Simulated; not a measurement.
**ZrSeS (model structure) sheet: optical absorption**

Aim: how much light one layer of ZrSeS (model structure) absorbs, and at which energies. The structure is a model built here, which may or may not match a known phase.

Method: DFT, PBE, plane-wave PAW, default files, scalar-relativistic, independent-particle optical response without local fields.

Most raw output is cut from this account.

## Step 1: The structure

The cell holds 3 atoms: 1 Zr, 1 Se and 1 S. Cell: a = 3.611 Å, b = 3.611 Å, c = 29.845 Å, α = 90.0°, β = 90.0°, γ = 120.0°. All Ti replaced by Zr in a single layer of TiSeS. Vacuum lies along c. The height across the vacuum is the one that the program set for its solve, not the one typed.

## Step 2: Relaxation

The structure was built or cut out here, so it is relaxed before any spectrum is computed.

This step: DFT, PBE, plane-wave PAW, default files, scalar-relativistic, relaxation.

input.yaml reads:

```yaml
crystal:
  lattice:
    - [3.61058387, 0.0, 0.0]
    - [-1.80529194, 3.12685736, 0.0]
    - [0.0, 0.0, 18.92030911]
  atoms:
    - { symbol: Zr, position: [0.0, 0.0, 0.49288607] }
    - { symbol: Se, position: [0.66666667, 0.33333333, 0.57988003] }
    - { symbol: S, position: [0.33333333, 0.66666667, 0.42011997] }
  periodic: [true, true, false]
kpoints:
  mp_grid: { grid: [9, 9, 1] }
scf:
  occupations: { method: fermi_dirac, width: 0.05 }
hamiltonian:
  xc: pbe
  pseudopotentials: { kind: paw }
output:
  forces: true
  stress: true
relax:
  f_tol: 0.02
  max_steps: 50
  cell: {}
```

The run is started by

```bash
$ dft run input.yaml --threads 4 --pin off --max-ram 8192MiB --backend cpu --events-out ev --progress --plain --runs-dir out
```

It took 15 s on 4 threads of Intel Xeon Platinum 8259CL at 2.50GHz (Skylake/Cascade Lake), shared host; peak memory 0.69 GiB.

With the open boundary the program solves in a cell lengthened to 29.8 Å along the normal; volumes below are of that cell.

The steps of the relaxation:

| step | energy less that of the first step (eV) | largest force component (eV/Å) | volume (Å³) |
| --- | --- | --- | --- |
| 1 | 0.0000 | 0.8399 | 336.95 |
| 2 | -0.0784 | 0.8705 | 359.49 |
| 3 | -0.1256 | 0.0802 | 366.43 |
| 4 | -0.1286 | 0.0273 | 362.33 |
| 5 | -0.1286 | 0.0048 | 361.82 |
| 6* | -0.1293 | 0.0049 | 361.82 |

Relaxation steps marked * repeat the geometry before them on a plane-wave basis chosen anew for their cell, so energy and pressure can jump there.

Forces are held to the 6 operations that the run works with; a distortion that breaks them can't arise in this run.

| cell as run | before | after | change |
| --- | --- | --- | --- |
| a (Å) | 3.611 | 3.741 | +3.6 % |
| b (Å) | 3.611 | 3.741 | +3.6 % |

Final coordinates:

```xyz
3
Lattice="3.7415 0.0000 0.0000 -1.8707 3.2402 0.0000 0.0000 0.0000 29.8454" Properties=species:S:1:pos:R:3
Zr    0.0000    0.0000    9.3315
Se    1.8707    1.0801   10.9703
S     0.0000    2.1601    7.9441
```

The relaxation ends with a largest force component of 0.0049 eV/Å.

## Step 3: Ground state and bands

First the ground state: is it a metal or has it a gap?

This step: DFT, PBE, plane-wave PAW, default files, scalar-relativistic, ground state.

input.yaml reads:

```yaml
crystal:
  lattice:
    - [3.7414533623, 3.0e-09, 0.0]
    - [-1.8707266837, 3.2401936573, 0.0]
    - [0.0, 0.0, 29.8454194373]
  atoms:
    - { symbol: Zr, position: [0.0, 0.0, 0.3126602283] }
    - { symbol: Se, position: [0.6666666667, 0.3333333333, 0.367571236] }
    - { symbol: S, position: [0.3333333333, 0.6666666667, 0.2661739287] }
  periodic: [true, true, false]
kpoints:
  mp_grid: { grid: [8, 8, 1] }
  band_path:
    path:
      - [0.0, 0.0, 0.0]
      - [0.5, 0.0, 0.0]
      - [0.33333333, 0.33333333, 0.0]
      - [0.0, 0.0, 0.0]
    npoints: 20
scf:
  occupations: { method: fermi_dirac, width: 0.05 }
  n_extra_bands: 7
hamiltonian:
  xc: pbe
  pseudopotentials: { kind: paw }
output:
  forces: true
  stress: true
  populations: true
  write_bands: true
```

Run time: 7.7 s. Hardware: 4 threads; peak memory 0.82 GiB; 29 s of CPU time.

This step gave:

| Item | Value |
| --- | --- |
| free energy | -10559.3573 eV |
| Fermi energy | -5.516 eV |
| gap by band count | 0.7345 eV |
| electrons | 34 |
| symmetry operations | 6 |
| gap on the path | 0.7345 eV |
| least direct gap on the path | 1.259 eV |

There is a gap, 0.73 eV on the path, so no carriers' term is needed. The cell is left with forces up to 0.01 eV/Å after its relaxation.

The electronic bands at the labelled points (eV, zero at the Fermi level; v1 is the highest filled band, c1 the lowest empty one):

| point | v4 | v3 | v2 | v1 | c1 | c2 | c3 | c4 |
| --- | --- | --- | --- | --- | --- | --- | --- | --- |
| Γ | -3.19 | -1.46 | -0.35 | -0.35 | 0.91 | 0.91 | 1.71 | 4.37 |
| halfway | -3.00 | -2.74 | -1.24 | -1.10 | 0.72 | 2.03 | 2.34 | 3.67 |
| M | -3.02 | -2.86 | -1.78 | -1.36 | 0.38 | 2.47 | 2.76 | 4.65 |
| halfway | -2.97 | -2.69 | -2.26 | -1.84 | 1.07 | 2.38 | 2.54 | 4.11 |
| K | -3.63 | -2.51 | -2.31 | -2.24 | 1.62 | 2.13 | 2.41 | 4.21 |
| halfway | -3.22 | -2.63 | -1.86 | -1.12 | 1.23 | 1.65 | 2.62 | 3.68 |
| Γ | -3.19 | -1.46 | -0.35 | -0.35 | 0.91 | 0.91 | 1.71 | 4.37 |

## Step 4: Spectrum

With the density converged, the vertical transitions are summed over the zone.

This step: DFT, PBE, plane-wave PAW, default files, scalar-relativistic, independent-particle optical response without local fields.

input.yaml, the sections that differ from step 3:

```yaml
kpoints:
  mp_grid: { grid: [8, 8, 1] }
scf:
  occupations: { method: fixed }
output:
  optics:
    e_range: [0, 15]
    de: 0.05
    sigma: 0.1
    nscf_kmesh: { grid: [15, 15, 1] }
    bands: { spectra_wanted_up_to: 15 }
# crystal, hamiltonian: as in step 3
```

The job ended after 49 s (4 threads; peak memory 1.6 GiB; 3.1 min of CPU time).

Read-outs, printed or worked out from the files:

* static polarisability along x: 6.470 Å
* onset (0.5 % absorbance, or the direct gap if higher): 1.259 eV
* strongest absorbance peak: 1.940 eV
* peak absorbance: 18.85 %
* least direct gap on the mesh: 1.259 eV
* bands summed: 78
* spectra valid up to: 21.22 eV
* program's estimate of the k-sum error in Im epsilon: 0.05 %
* electrons in the f-sum: 20.93

The absorbance of the free sheet, E ∥ x or y has structure finer than the step of the table below, so its rows give means over 0.5 eV, whole bins alone (the curve runs from 0 to 15 eV). Peaks (eV: height): 1.95: 18.8, 4.00: 8.95, 5.40: 17.8, 7.30: 9.12, 8.65: 12.6, 12.25: 10.9.

Table of absorbance of the free sheet, E ∥ x or y by photon energy; means over each step:

| photon energy (eV) | absorbance of the free sheet, E ∥ x or y (%) |
| --- | --- |
| 0.5 | 0 |
| 1.0 | 0.169 |
| 1.5 | 4.49 |
| 2.0 | 14.4 |
| 2.5 | 5.42 |
| 3.0 | 2.81 |
| 3.5 | 4.23 |
| 4.0 | 8.20 |
| 4.5 | 10.2 |
| 5.0 | 14.8 |
| 5.5 | 16.2 |
| 6.0 | 13.7 |
| 6.5 | 8.18 |
| 7.0 | 6.65 |
| 7.5 | 8.13 |
| 8.0 | 7.39 |
| 8.5 | 9.17 |
| 9.0 | 9.38 |
| 9.5 | 8.61 |
| 10.0 | 9.01 |
| 10.5 | 7.61 |
| 11.0 | 7.43 |
| 11.5 | 8.48 |
| 12.0 | 8.34 |
| 12.5 | 8.70 |
| 13.0 | 8.22 |
| 13.5 | 5.72 |
| 14.0 | 5.09 |
| 14.5 | 5.74 |

The Im polarisability per area, E ∥ x or y has structure finer than the step of the table below, so its rows give means over 0.5 eV, whole bins alone (the curve runs from 0 to 15 eV). Peaks (eV: height): 1.95: 18.9, 5.35: 6.42.

The Im polarisability per area, E ∥ x or y by photon energy; means over each step:

photon energy (eV), Im polarisability per area, E ∥ x or y (Å) and a bar:
```
      0.5        0.0 
      1.0        0.2 
      1.5        4.8 ###########
      2.0       13.6 ##############################
      2.5        3.7 ########
      3.0        1.5 ###
      3.5        2.0 ####
      4.0        3.5 ########
      4.5        4.0 #########
      5.0        5.5 ############
      5.5        5.6 ############
      6.0        4.2 #########
      6.5        2.2 #####
      7.0        1.6 ####
      7.5        1.9 ####
      8.0        1.6 ###
      8.5        1.9 ####
      9.0        1.8 ####
      9.5        1.6 ###
     10.0        1.6 ###
     10.5        1.2 ###
     11.0        1.1 ###
     11.5        1.3 ###
     12.0        1.2 ###
     12.5        1.2 ###
     13.0        1.1 ##
     13.5        0.7 ##
     14.0        0.6 #
     14.5        0.7 #
```

Table of Re polarisability per area, E ∥ x or y by photon energy:

| photon energy (eV) | Re polarisability per area, E ∥ x or y (Å) |
| --- | --- |
| 0.0 | 6.47 |
| 0.5 | 6.81 |
| 1.0 | 8.44 |
| 1.5 | 10.5 |
| 2.0 | -1.38 |
| 2.5 | -1.78 |
| 3.0 | 0.854 |
| 3.5 | 2.96 |
| 4.0 | 2.43 |
| 4.5 | 4.68 |
| 5.0 | 1.43 |
| 5.5 | -1.21 |
| 6.0 | -2.69 |
| 6.5 | -2.07 |
| 7.0 | -0.740 |
| 7.5 | -0.881 |
| 8.0 | -0.620 |
| 8.5 | 0.332 |
| 9.0 | -0.895 |
| 9.5 | -0.604 |
| 10.0 | -0.931 |
| 10.5 | -0.869 |
| 11.0 | -0.549 |
| 11.5 | -0.638 |
| 12.0 | -0.660 |
| 12.5 | -0.973 |
| 13.0 | -1.05 |
| 13.5 | -1.01 |
| 14.0 | -0.874 |
| 14.5 | -0.817 |
| 15.0 | -0.930 |

## Step 5: Static response with local fields

A static field by perturbation theory: the induced potential is included, and the Born charges come with it.

This step: DFT, PBE, plane-wave PAW, default files, scalar-relativistic, static field response by perturbation theory with local fields.

input.yaml: that of step 4 with these lines changed.

```diff
@@ -17,8 +17,2 @@
   pseudopotentials: { kind: paw }
-output:
-  optics:
-    e_range: [0, 15]
-    de: 0.05
-    sigma: 0.1
-    nscf_kmesh: { grid: [15, 15, 1] }
-    bands: { spectra_wanted_up_to: 15 }
+dielectric: {}
```

It took 49 s on 4 threads; peak memory 1.4 GiB.

Read-outs, printed or worked out from the files:

| Property | Result |
| --- | --- |
| static polarisability along x | 6.094 Å |

Polarisability per area with local fields (Å):

```
6.09 0.00 0.00
0.00 6.09 0.00
0.00 0.00 0.39
```

Diagonal elements. Born, by row:

| atom | Z*xx (e) | Z*yy (e) | Z*zz (e) |
| --- | --- | --- | --- |
| Zr1 | 7.232 | 7.232 | 0.349 |
| Se2 | -3.481 | -3.481 | -0.142 |
| S3 | -3.751 | -3.751 | -0.208 |

The principal values of the polarisability per area with local fields are 0.39, 6.09 and 6.09 Å.

## Step 6: Outcome

```yaml
gap_on_the_path: 0.735 eV
least_direct_gap_on_the_path: 1.26 eV
static_polarisability_along_x: 6.47 Å
onset_0p5_absorbance_or_the_direct_gap_if_higher: 1.26 eV
strongest_absorbance_peak: 1.94 eV
peak_absorbance: 18.9 %
static_polarisability_along_x_static_response_with_local_fields: 6.09 Å
```

In words: At this level (PBE, independent particles) the ZrSeS sheet has a static in-plane polarisability of 6.47 Å (6.09 Å with local fields) and absorbs 8.7 % of green light at normal incidence. The gap is indirect (0.73 eV), so absorption without phonons can begin only at the direct gap of 1.26 eV. Lines 0.1 eV wide carry a tail of absorption under the direct gap, past the threshold already at 1.18 eV. In the base run the highest peak of the absorbance is 18.9 % of normally incident light, at 1.94 eV (E ∥ x, up to 15 eV). With local fields and the functional's kernel the static response is 6.09 against 6.47 for independent particles (-6 %). In the base spectrum excitons and phonon-assisted transitions are missing, and so are local fields; PBE gaps are as a rule too small, which pulls the onset down and the polarisability up. In the base run ε includes the program's bounded estimate of what the bands above those summed add. In the base run the cell is 29.8 Å high, and the in-plane polarisability is (ε − 1) times that height over 4π; a run in another cell uses its own height.

[Logs are printed without paths, hosts, clocks, repeated set-up lines and the standing remarks that a program may print on its own settings, such as how far it seeks lower states.]

[Hosts, paths, dates, database ids (printed as entryN), source tags and the programs' standing remarks are cut or masked in the printed files.]
